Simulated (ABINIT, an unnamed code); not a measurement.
# Li3OBr (Pm-3m): Bethe-Salpeter spectra with ABINIT, part 2 of 2

Wanted: excitons and ε₂ of Li3OBr (Pm-3m), with cost.

ABINIT 10.8.3.22 (patched build) and the unnamed code; LDA and many-body steps on it, plane waves. Known limits of the many-body steps: not at the basis limit; no spin-orbit coupling; coarse k mesh; bindings not settled in the k mesh.

So far. Step 13 (Empty states on the mesh, 4×4×4 mesh, 28 bands): On this mesh the gap is 4.432 eV.

## 14. Denser, shifted k mesh (4×4×4) (continued)

The ε₂ has structure finer than the step of the table below, so its rows give means over 0.5 eV, whole bins alone (the curve runs from 0 to 11.9 eV). Peaks (eV: height): BSE 6.10: 7.79, 6.60: 7.16, 7.10: 8.08; no electron-hole interaction 8.50: 6.63; Kohn-Sham, no shift 6.70: 6.62, 10.10: 4.51.

Mean over the three Cartesian directions of q; broadening 0.15 eV; transition window only. Limits: finite bands, cutoff and mesh; no spin-orbit coupling; coarse k mesh; exciton not shown settled in the k mesh. Table of ε₂ by photon energy; means over each step:

```
photon energy (eV)      BSE  no electron-hole interaction  Kohn-Sham, no shift
               0.5  0.00674                       0.00369              0.00741
               1.0   0.0139                       0.00752               0.0154
               1.5   0.0220                        0.0117               0.0245
               2.0   0.0319                        0.0164               0.0358
               2.5   0.0445                        0.0218               0.0509
               3.0   0.0619                        0.0285               0.0732
               3.5   0.0880                        0.0371                0.112
               4.0    0.132                        0.0486                0.218
               4.5    0.220                        0.0651                0.717
               5.0    0.492                        0.0917                 1.46
               5.5     2.29                         0.145                 2.59
               6.0     5.74                         0.372                 4.34
               6.5     6.46                         0.953                 5.98
               7.0     6.99                          1.86                 6.10
               7.5     5.91                          3.21                 6.08
               8.0     4.37                          5.20                 5.37
               8.5     3.86                          6.27                 4.38
               9.0     3.02                          6.08                 4.33
               9.5     2.61                          5.96                 3.83
              10.0     2.49                          4.80                 4.24
              10.5     2.09                          4.29                 3.56
              11.0     2.13                          4.15                 3.08
              11.5     1.91                          3.90                 2.94
```

## 15. Negative scissors

The input, run.abi:

```
acell 3*1.0 Angstrom
rprim 
  3.948643000000 0.000000000000 0.000000000000
  0.000000000000 3.948643000000 0.000000000000
  0.000000000000 0.000000000000 3.948643000000
ntypat 3
znucl 3 35 8
natom 5
typat 1 1 1 2 3
xred 
  0.500000000000 0.000000000000 0.000000000000
  0.000000000000 0.000000000000 0.500000000000
  0.000000000000 0.500000000000 0.000000000000
  0.500000000000 0.500000000000 0.500000000000
  0.000000000000 0.000000000000 0.000000000000
pp_dirpath "pseudos"
pseudos "Li.upf, Br.upf, O.upf"
ecut 36
ngkpt 2 2 2
nshiftk 1
shiftk 0 0 0
kptopt 1
chksymbreak 0
istwfk *1
occopt 1
irdwfk 1
optdriver 99
bs_calctype 1
mbpt_sciss -3.0 eV
bs_loband 8
nband 14
bs_exchange_term 1
bs_coulomb_term 11
bs_coupling 0
bs_algorithm 1
bs_freq_mesh 0 4 0.05 eV
zcut 0.15 eV
ecuteps 3.6
ecutwfn 18
inclvkb 2
irdscr 1
indata_prefix "in"
outdata_prefix "out"
tmpdata_prefix "tmp"
```

Started as:

```bash
$ abinit run.abi > log
```

The run ended normally, though the input holds a fault or crude settings.

The fault put into this input: negative scissors.

## 16. The runs together

```csv
run,mesh,transitions,broadening (eV),direct gap (eV),lowest state (eV),binding (eV),mesh cell's term (eV),tallest peak (eV),height
excitons,2×2×2,288,0.15,6.047,5.023,1.024,1.163,6.70,20.7
triplet (no exchange term),2×2×2,192,0.15,6.047,4.967,1.080,1.163,-,-
beyond Tamm-Dancoff,2×2×2,192,0.15,6.047,5.030,1.017,1.163,6.70,19.8
RPA with local fields (no direct term),2×2×2,288,0.15,6.047,-,-,-,7.90,15.3
model screening,2×2×2,288,0.15,6.047,-,-,1.403,6.60,18.3
"denser, shifted k mesh (4×4×4)",4×4×4,2304,0.15,6.226,-,-,0.702,7.10,8.08
"denser, shifted k mesh (4×4×4)",4×4×4,2304,0.15,6.226,-,-,0.702,7.10,8.08
```

## 17. Outcome

| Property | Result |
| --- | --- |
| excitons | lowest state 5.023 eV (not settled in the k mesh) |
| triplet (no exchange term) | lowest state 4.967 eV (not settled in the k mesh) |
| beyond Tamm-Dancoff | lowest state 5.030 eV (not settled in the k mesh) |
| RPA with local fields (no direct term) | tallest peak 7.9 eV |
| model screening | tallest peak 6.6 eV |
| denser, shifted k mesh (4×4×4) | tallest peak 7.1 eV |
| denser, shifted k mesh (4×4×4) | tallest peak 7.1 eV |

In words: On the 2×2×2 mesh the lowest exciton lies at 5.023 eV, 1.024 eV below the direct gap; one cell of the mesh carries a screened Coulomb term of 1.16 eV, so this binding is not shown settled. Triplet (no exchange term), against «excitons (2×2×2)»: the lowest state moves by −0.056 eV (keys changed: nband, bs_exchange_term and bs_freq_mesh). Triplets are dark. Beyond Tamm-Dancoff, against «excitons (2×2×2)»: the lowest state moves by +0.007 eV (keys changed: nband, bs_coupling and bs_freq_mesh). RPA with local fields (no direct term), against «excitons (2×2×2)»: the tallest peak goes from 6.70 eV to 7.90 eV (keys changed: bs_coulomb_term, bs_algorithm, bs_haydock_niter and bs_haydock_tol). Model screening, against «excitons (2×2×2)»: the tallest peak goes from 6.70 eV to 6.60 eV (keys changed: bs_coulomb_term, bs_algorithm, irdscr, mdf_epsinf, irdden, bs_haydock_niter and bs_haydock_tol). Denser, shifted k mesh (4×4×4), against «model screening (2×2×2)»: the tallest peak goes from 6.60 eV to 7.10 eV (keys changed: ngkpt, shiftk, kptopt and ecuteps). Denser, shifted k mesh (4×4×4), against «denser, shifted k mesh (4×4×4)»: the tallest peak stays. For «beyond Tamm-Dancoff» the program prints the energy to 0.01 eV alone, so further digits and smaller shifts mean nothing. Lines within a few meV of each other can be one level split by numerical noise, or distinct levels. Screening is static and electronic alone, and only transitions inside the band window count. The 2×2×2 mesh is coarse for this cell, which bears on the long-range parts of exchange and screening. The many-body steps are scalar-relativistic: spin-orbit coupling is not in them.

[Paths, hosts, dates, memory and timing lines, banners, echoed tables and standing remarks are left out of the program output.]

[Logs are printed without paths, hosts, clocks, repeated set-up lines and the standing remarks that a program may print on its own settings, such as how far it seeks lower states.]

[Runs of the session that timed out or met a known fault of the program may be left out.]

[Hosts, paths, dates, database ids (printed as entryN), source tags and the programs' standing remarks are cut or masked in the printed files.]

[G0W0 gaps are taken among the corrected bands and points alone; a level outside them can change the order at an edge.]

[Where the unnamed code stands beside ABINIT at settings called matched, ABINIT's density can come from a denser mesh and the files from another edition; pairs whose starting gaps differed by over 0.03 eV were left out, so agreement reads better than it is.]
